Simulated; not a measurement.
# CrSe2: which magnetic order is lowest

Aim: find out whether CrSe2 carries moments, and which collinear order costs least.

Method: PBEsol with U = 3.5 eV on Cr d; plane-wave spin-polarised DFT, collinear, PAW, self-consistent single point; PAW set soft_1.

### Step 1. The structure

It takes space group P-3m1 (No. 164, trigonal). Conventional cell: a = 3.528 Å, b = 3.528 Å, c = 5.773 Å, α = 90.00°, β = 90.00°, γ = 120.00°. Nearest to Cr lie 6 Se at 2.49 Å. Nearest to Se lie 3 Cr at 2.49 Å. Farther neighbours and most contacts between anions are not listed.

### Step 2. Run 1 (ferro +)

The first start has every moment pointing the same way.

File input.yaml:

```yaml
crystal:
  lattice:
    - [3.5280658036, 0.0, 0.0]
    - [-1.7640329018, 3.0553946121, 0.0]
    - [0.0, 0.0, 5.7730268628]
  atoms:
    - { symbol: Cr, position: [0.0, 0.0, 0.0], spin: 3.0 }
    - { symbol: Se, position: [0.66666667, 0.33333333, 0.75285101] }
    - { symbol: Se, position: [0.33333333, 0.66666667, 0.24714899] }
magnetization:
  spin_polarized: true
kpoints:
  mp_grid: { grid: [10, 10, 6] }
hamiltonian:
  xc: pbesol
  hubbard:
    sites: [{ species: Cr, l: d, u_eff: 3.5 }]
    projectors: ortho-atomic
  pseudopotentials: { kind: paw, paw: { folder: soft_1 }, xc_functional: pbe }
scf:
  occupations: { method: fermi_dirac, width: 0.05 }
checkpoint:
  write: ground.run
  compress: false
  write_wavefunctions: false
  write_every: 100000
```

On the command line:

```
> dft run input.yaml --threads 4 --pin off --max-ram 8192MiB --backend cpu --events-out ev --progress --plain --runs-dir out
```

Numbers of over 12 decimals in the logs are rounded to 6 here.

The log of the run:

```text
Engine: dft, aarch64-unknown-linux-gnu
Pseudopotentials: kind: paw
Pseudopotential: Cr, paw, valence charge 14, recommended cutoff 420 eV (normal), soft_1/Cr.paw
Pseudopotential: Se, paw, valence charge 16, recommended cutoff 420 eV (normal), soft_1/Se.paw
Functional definition: PBEsol
  exchange = pbesol_x
  correlation = pbesol_c
Crystal: 3 atoms, lattice volume = 62.231 Å³
Basis set: ecut = 420 eV, 1213 PW (Γ)
Bands: 30, of which v1, the nominal top of the filled ones, is band 23 counted from 1 (22 counted from 0)
Symmetry: 12 space group operations
Space group: P-3m1 (ITA 164), of the structure as read, at distance tolerance 4.0e-5 Å
Magnetic group: BNS 164.85 (UNI 1315), of the structure as read, at distance tolerance 4.0e-5 Å
k-points: 72 of 600
Non-local potential: Cr, projectors of the file, l = 0: 3, l = 1: 2, l = 2: 3, l = 3: 1
Non-local potential: Se, projectors of the file, l = 0: 2, l = 1: 2, l = 2: 3, l = 3: 1
PAW form: soft (Blöchl's): semilocal exchange-correlation on the pseudo side does not see the compensation charge
PAW frozen core: Cr, regenerated for the run's functional, and the local potential with it (the file was generated under x = pbe(κ = 0.804, μ = 0.219515), c = pbe(β = 0.066725))
PAW frozen core: Se, regenerated for the run's functional, and the local potential with it (the file was generated under x = pbe(κ = 0.804, μ = 0.219515), c = pbe(β = 0.066725))
PAW one-centre angular grid: Cr, 590 points (default); XC on 64 Gauss nodes
PAW one-centre angular grid: Se, 590 points (default); XC on 64 Gauss nodes
Initial density: superposition of atomic densities (chi_scale 0.1, normalization cell, long waves kept (reshape's long-wave potential 0.06 eV rms))
Starting moments: Σ|m| = 3 μB on 1 of 3 sites
Initial wavefunctions: pseudopotential atomic-orbital guess
Functional: x = pbesol(κ = 0.804, μ = 0.123457), c = pbesol(β = 0.046)
SCF iter   1: F=—  HF=-14196.369390 eV  |F-HF|=—  |Δ(HF+E_count)|=         —  Δρ=3.25e-2 (↑3.25e-2 ↓2.62e-2)  dr2=2.26e0  dr2_m=2.29e-1  M=2.617 μB ∫|m|=3.823 μB  β_m=1.00  ethr=3.10e-3  ⟨swp⟩=5.4  Hψ=15989  notcnv=0
preconditioner: auto → Kerker (q_TF=auto, 2.594 Å⁻¹)  [metal: Δε(μ)=0.003 eV  Ē_g=9.599 eV  σ=0.050 eV  W_gap=0.02  n_scr=22 (ndim 8)  ℏωp=20.0 eV  f_vac=0.020  D(μ)=1.66/eV (n_scr^D=10)]
spin=Collinear: Kerker preconditioning applied to the charge; magnetization (m = ρ↑ − ρ↓) channel mixes plain (no charge-response kernel on spin).
SCF iter   2: F=—  HF=-14196.637778 eV  |F-HF|=—  |Δ(HF+E_count)|=   2.68e-1  Δρ=1.74e-2 (↑1.74e-2 ↓1.69e-2)  dr2=1.43e0  dr2_m=1.16e-2  M=2.517 μB ∫|m|=4.123 μB  β_m=1.00  ethr=3.10e-3  ⟨swp⟩=2.0  Hψ=6223  notcnv=0  defer=237
SCF iter   3: F=—  HF=-14196.352202 eV  |F-HF|=—  |Δ(HF+E_count)|=   2.86e-1  Δρ=4.21e-3 (↑4.06e-3 ↓4.21e-3)  dr2=8.41e-2  dr2_m=3.12e-3  M=2.469 μB ∫|m|=4.234 μB  β_m=1.00  ethr=3.10e-3  ⟨swp⟩=2.5  Hψ=6043  notcnv=0  defer=237
SCF iter   4: F=—  HF=-14196.397729 eV  |F-HF|=—  |Δ(HF+E_count)|=   4.55e-2  Δρ=3.09e-3 (↑3.09e-3 ↓3.06e-3)  dr2=4.37e-2  dr2_m=1.99e-4  M=2.470 μB ∫|m|=4.253 μB  β_m=1.00  ethr=1.83e-4  ⟨swp⟩=2.7  Hψ=7407  notcnv=0  defer=242
SCF iter   5: F=—  HF=-14196.433894 eV  |F-HF|=—  |Δ(HF+E_count)|=   3.62e-2  Δρ=1.45e-3 (↑1.45e-3 ↓1.23e-3)  dr2=5.48e-3  dr2_m=1.41e-4  M=2.491 μB ∫|m|=4.244 μB  β_m=1.00  ethr=9.49e-5  ⟨swp⟩=2.0  Hψ=8251  notcnv=0  defer=250
SCF iter   6: F=—  HF=-14196.451018 eV  |F-HF|=—  |Δ(HF+E_count)|=   1.71e-2  Δρ=1.12e-3 (↑1.12e-3 ↓1.04e-3)  dr2=2.12e-3  dr2_m=1.38e-4  M=2.498 μB ∫|m|=4.220 μB  β_m=0.30  ethr=1.19e-5  ⟨swp⟩=2.0  Hψ=5618  notcnv=0  defer=250
SCF iter   7: F=—  HF=-14196.459114 eV  |F-HF|=—  |Δ(HF+E_count)|=   8.10e-3  Δρ=1.02e-3 (↑1.02e-3 ↓7.77e-4)  dr2=4.90e-4  dr2_m=2.68e-4  M=2.503 μB ∫|m|=4.203 μB  β_m=0.30  ethr=4.60e-6  ⟨swp⟩=2.0  Hψ=7996  notcnv=0  defer=250
Mixer restart at iter 7: flushing history
spin-set hold released at iteration 7 (site moments contracting): the magnetisation degrees of freedom join the quasi-Newton model from the next iteration; the mixer history was flushed
SCF iter   8: F=—  HF=-14196.466959 eV  |F-HF|=—  |Δ(HF+E_count)|=   7.85e-3  Δρ=1.17e-3 (↑1.17e-3 ↓7.04e-4)  dr2=3.75e-4  dr2_m=3.71e-4  M=2.507 μB ∫|m|=4.188 μB  β_m=0.65  ethr=1.07e-6  ⟨swp⟩=2.2  Hψ=5070  notcnv=0  defer=250
SCF iter   9: F=—  HF=-14196.478862 eV  |F-HF|=—  |Δ(HF+E_count)|=   1.19e-2  Δρ=7.16e-4 (↑6.52e-4 ↓7.16e-4)  dr2=1.33e-4  dr2_m=2.11e-4  M=2.529 μB ∫|m|=4.127 μB  β_m=0.79  ethr=8.14e-7  ⟨swp⟩=2.1  Hψ=8180  notcnv=0  defer=252
SCF iter  10: F=—  HF=-14196.479386 eV  |F-HF|=—  |Δ(HF+E_count)|=   5.24e-4  Δρ=1.19e-3 (↑1.19e-3 ↓2.11e-4)  dr2=7.72e-4  dr2_m=2.68e-4  M=2.528 μB ∫|m|=4.105 μB  β_m=0.90  ethr=2.89e-7  ⟨swp⟩=2.0  Hψ=8418  notcnv=0  defer=251
SCF iter  11: F=—  HF=-14196.479567 eV  |F-HF|=—  |Δ(HF+E_count)|=   1.82e-4  Δρ=1.99e-4 (↑1.54e-4 ↓1.99e-4)  dr2=9.42e-5  dr2_m=1.45e-6  M=2.537 μB ∫|m|=4.086 μB  β_m=0.95  ethr=2.89e-7  ⟨swp⟩=2.0  Hψ=7716  notcnv=0  defer=251
SCF iter  12: F=—  HF=-14196.479566 eV  |F-HF|=—  |Δ(HF+E_count)|=   1.63e-6  Δρ=4.10e-5 (↑1.57e-5 ↓4.10e-5)  dr2=4.14e-6  dr2_m=1.39e-7  M=2.536 μB ∫|m|=4.082 μB  β_m=0.87  ethr=2.05e-7  ⟨swp⟩=1.9  Hψ=5866  notcnv=0  defer=251
SCF iter  13: F=—  HF=-14196.479565 eV  |F-HF|=—  |Δ(HF+E_count)|=   7.46e-7  Δρ=1.28e-5 (↑1.28e-5 ↓9.22e-6)  dr2=4.22e-7  dr2_m=1.68e-8  M=2.536 μB ∫|m|=4.080 μB  β_m=0.80  ethr=8.99e-9  ⟨swp⟩=2.0  Hψ=7229  notcnv=0  defer=251
SCF iter  14: F=—  HF=-14196.479565 eV  |F-HF|=—  |Δ(HF+E_count)|=   1.86e-7  Δρ=7.69e-6 (↑7.69e-6 ↓5.73e-6)  dr2=1.82e-7  dr2_m=2.96e-9  M=2.536 μB ∫|m|=4.080 μB  β_m=0.90  ethr=9.17e-10  ⟨swp⟩=2.0  Hψ=7179  notcnv=0  defer=251
SCF iter  15: F=—  HF=-14196.479565 eV  |F-HF|=—  |Δ(HF+E_count)|=  6.24e-10  Δρ=7.50e-6 (↑7.50e-6 ↓2.81e-6)  dr2=1.25e-7  dr2_m=4.17e-9  M=2.536 μB ∫|m|=4.080 μB  β_m=0.95  ethr=2.17e-10  ⟨swp⟩=2.2  Hψ=8258  notcnv=0
SCF iter  16: F=-14196.479565 eV  HF=-14196.479565 eV  |F-HF|=9.97e-10  |Δ(HF+E_count)|=   7.76e-9  Δρ=8.41e-7 (↑8.41e-7 ↓7.50e-7)  dr2=4.39e-9  dr2_m=6.26e-11  M=2.536 μB ∫|m|=4.080 μB  ethr=2.17e-10  ⟨swp⟩=2.0  Hψ=7284  notcnv=0
SCF 1 converged in 16 iterations: F = -14196.479565 eV  dr2 = 4.39e-9
  greatest PAW one-centre occupation: 1.000 electrons in one spin orbital (limit 2), on the Cr atom at site 0 (counted from 0), in its partial waves of l = 0
SCF converged after 16 iterations
Magnetization: 2.5362 μB (24.2681 up, 21.7319 down)
Absolute magnetization: 4.0640 μB (∫|ρ↑−ρ↓|, with the PAW one-centre terms)
Spin contamination: 0.5036 ħ² per cell (⟨S²⟩ above its minimum at these occupations)
Per-site moments (μB) at R_I (Å): [(2.964572, 1.025860), (-0.270156, 1.025860), (-0.270156, 1.025860)]
Free energy (F): -14196.479565 eV
Harris-Foulkes:  -14196.479565 eV  (|F-HF|=9.97e-10)
Internal energy: -14196.467977 eV  (E = F + TS)
E sigma→0 (E₀):  -14196.473771 eV
Entropy (-TS):   -0.011587 eV (-3.862 meV/atom)
Fermi energy:    8.924649 eV
--- Per-component energies (eV) ---
  E_band       = -1004.511102
  E_kinetic    = 522.261977
  E_local      = -7023.784015  (includes V_loc(G=0)·N_el)
  E_nonlocal   = -655.848535
  E_hartree    = 3568.606381
  E_xc         = -282.631376
  E_vxc        = -325.590404  (∫ρ·V_xc dr)
  E_hubbard    = 2.073650  (on-site DFT+U / exact-exchange correction)
  E_vhub       = -4.415232  (the Hubbard potential's part of the band-sum identity)
  E_paw        = -5367.705438  (= ΣΔE_a)
  E_vpaw       = -654.344539  (= ΣTr[D̂ρ^β])
  E_aug_tail   = 0.000067  (compensation charges beyond the density's cutoff)
  E_ewald      = -4961.617592
  E_core_change = 2.176903  (= ΣΔE_core)
  E_smearing   = -0.011587  (= −TS)
  E_closure    = 0.000000  (closes the sum)
  Σ components = -14196.479565   (vs F -14196.479565, Δ=0.00e0)
Occupation matrices written to <dir>
```

Elapsed: 4.5 s, on 4 threads of Arm Neoverse V2, shared host; peak memory 0.52 GiB.

Reading the cycles: dr2 is the Hartree energy of the density residual (eV), the measure of convergence; HF is the Harris–Foulkes estimate of the energy, which meets the free energy F at convergence.

Site moment by atom:

```
atom  site moment (μB)
 Cr1              2.96
 Se2             -0.27
 Se3             -0.27
```

The run ends ferromagnetic, with moments up to 2.96 μB.

### Step 3. Start 2: antiferro q=(0,1/2,1/2) +−

Wavevectors q are in fractions of the reciprocal vectors of the first cell as typed.

Opposed moments come next.

The shells start from the occupation matrices of the lowest run so far, in the hope that the orders share one orbital state.

This order needs a doubled cell of 6 atoms.

File input.yaml:

```yaml
crystal:
  lattice:
    - [3.5280658036, 0.0, 0.0]
    - [-3.5280658036, 6.1107892242, 0.0]
    - [-1.7640329018, 3.0553946121, 5.7730268628]
  atoms:
    - { symbol: Cr, position: [0.0, 0.0, 0.0], spin: 3.0 }
    - { symbol: Cr, position: [0.0, 0.5, 0.0], spin: -3.0 }
    - { symbol: Se, position: [0.66666667, 0.79024116, 0.75285101] }
    - { symbol: Se, position: [0.66666667, 0.29024116, 0.75285101] }
    - { symbol: Se, position: [0.33333333, 0.20975884, 0.24714899] }
    - { symbol: Se, position: [0.33333333, 0.70975884, 0.24714899] }
magnetization:
  spin_polarized: true
kpoints:
  mp_grid: { grid: [10, 5, 10] }
hamiltonian:
  xc: pbesol
  hubbard:
    occupation_matrices:
      a0_more:
        matrix:
          - [0.9655, 0.0, 0.0, 0.0, 0.0]
          - [0.0, 0.7187, 0.0, 0.0, -0.1626]
          - [0.0, 0.0, 0.7187, -0.1626, 0.0]
          - [0.0, 0.0, -0.1626, 0.8545, 0.0]
          - [0.0, -0.1626, 0.0, 0.0, 0.8545]
      a0_less:
        matrix:
          - [0.0695, 0.0, 0.0, 0.0, 0.0]
          - [0.0, 0.2132, 0.0, 0.0, 0.1005]
          - [0.0, 0.0, 0.2132, 0.1005, 0.0]
          - [0.0, 0.0, 0.1005, 0.1426, 0.0]
          - [0.0, 0.1005, 0.0, 0.0, 0.1426]
    sites:
      - { site: 0, l: d, u_eff: 3.5, starting_ns: [{ spin: up, occupation_matrix: a0_more }, { spin: down, occupation_matrix: a0_less }] }
      - { site: 1, l: d, u_eff: 3.5, starting_ns: [{ spin: up, occupation_matrix: a0_less }, { spin: down, occupation_matrix: a0_more }] }
    projectors: ortho-atomic
  pseudopotentials: { kind: paw, paw: { folder: soft_1 }, xc_functional: pbe }
scf:
  occupations: { method: fermi_dirac, width: 0.05 }
  lower_state_search: "off"
checkpoint:
  write: ground.run
  compress: false
  write_wavefunctions: false
  write_every: 100000
output:
  write_density: true
  write_potential: true
  elf: true
  volumetric_format: npy
```

The log of the run:

```text
[...]
Crystal: 6 atoms, lattice volume = 124.462 Å³
Basis set: ecut = 420 eV, 2429 PW (Γ)
Bands: 59, of which v1, the nominal top of the filled ones, is band 46 counted from 1 (45 counted from 0)
Symmetry: 4 space group operations
[...]
k-points: 141 of 500
[...]
Starting moments: Σ|m| = 6 μB on 2 of 6 sites
Starting magnetic order: antiferromagnet; a translation exchanges its spin sublattices: spin-degenerate at every k-point
[...]
SCF iter   1: F=—  HF=-28393.126016 eV  |F-HF|=—  |Δ(HF+E_count)|=         —  Δρ=3.03e-2 (↑3.03e-2 ↓3.03e-2)  dr2=3.99e0  dr2_m=4.80e-1  M=0.000 μB ∫|m|=6.867 μB  β_m=1.00  ethr=3.10e-3  ⟨swp⟩=5.3  Hψ=27079  notcnv=0  defer=133
[...]
SCF iter  14: F=-28392.779908 eV  HF=-28392.779908 eV  |F-HF|=1.31e-8  |Δ(HF+E_count)|=   6.51e-8  Δρ=1.69e-6 (↑1.69e-6 ↓1.69e-6)  dr2=1.77e-8  dr2_m=2.91e-10  M=0.000 μB ∫|m|=7.128 μB  ethr=1.09e-10  ⟨swp⟩=8.4  Hψ=27225  notcnv=0
SCF 1 converged in 14 iterations: F = -28392.779908 eV  dr2 = 1.77e-8
[...]
SCF converged after 14 iterations
Magnetization: 0.0000 μB (46.0000 up, 46.0000 down)
Absolute magnetization: 7.1314 μB (∫|ρ↑−ρ↓|, with the PAW one-centre terms)
[...]
Per-site moments (μB) at R_I (Å): [(2.898712, 1.025860), (-2.898712, 1.025860), (0.044471, 1.025860), (-0.044471, 1.025860), (0.044471, 1.025860), (-0.044471, 1.025860)]
Free energy (F): -28392.779908 eV
[...]
Internal energy: -28392.756849 eV  (E = F + TS)
E sigma→0 (E₀):  -28392.768378 eV
Entropy (-TS):   -0.023058 eV (-3.843 meV/atom)
Fermi energy:    8.957947 eV
[...]
--- Specified on-site occupations, and those of the state reported ---
  electrons in the specified blocks: 9.7860 specified, 9.7733 found
  site 0 (l=d) ↑: largest change of an orbital's occupation 0.0461; electrons 4.1119 specified, 4.0705 found; spectral distance 0.0466
  site 1 (l=d) ↓: largest change of an orbital's occupation 0.0461; electrons 4.1119 specified, 4.0705 found; spectral distance 0.0466
[...]
--- Band table (eV; the first three rows and the last of 282) ---
  k-point 0 ↑: bands = [... 42 lower, 8.1168, 8.2759, 9.8627, 9.8637, 9.9802, 11.2156, 11.5298, 12.0483, ... 9 higher]
  k-point 1 ↑: bands = [... 42 lower, 8.1287, 8.2326, 9.7669, 9.8397, 9.8407, 11.2509, 11.5500, 12.0471, ... 9 higher]
  k-point 2 ↑: bands = [... 42 lower, 8.1062, 8.1455, 9.2483, 9.7815, 9.7825, 11.3399, 11.5697, 12.0352, ... 9 higher]
  k-point 140 ↓: bands = [... 42 lower, 7.2640, 7.3676, 7.7066, 8.0474, 8.6554, 10.6071, 11.5154, 12.5350, ... 9 higher]
Occupation matrices written to <dir>
```

It took 19 s on 4 threads; peak memory 1.6 GiB; 73 s of CPU time.

Site moment by atom:

```csv
atom,site moment (μB)
Cr1,2.90
Cr2,-2.90
Se3,0.04
Se4,-0.04
Se5,0.04
Se6,-0.04
```

The run ends antiferromagnetic, with moments up to 2.90 μB, 29.9 meV an atom above the first run in free energy.

[end of part 1 of 2]

[Logs and program files are shortened in this print: banners, set-up blocks, solver, clock and traceback lines can be left out without a mark of their own.]

[Logs are printed without paths, hosts, clocks, repeated set-up lines and the standing remarks that a program may print on its own settings, such as how far it seeks lower states.]

[Hosts, paths, dates, database ids (printed as entryN), source tags and the programs' standing remarks are cut or masked in the printed files.]

[Where a cell is said to come from a database of computed structures, the database is the Materials Project.]
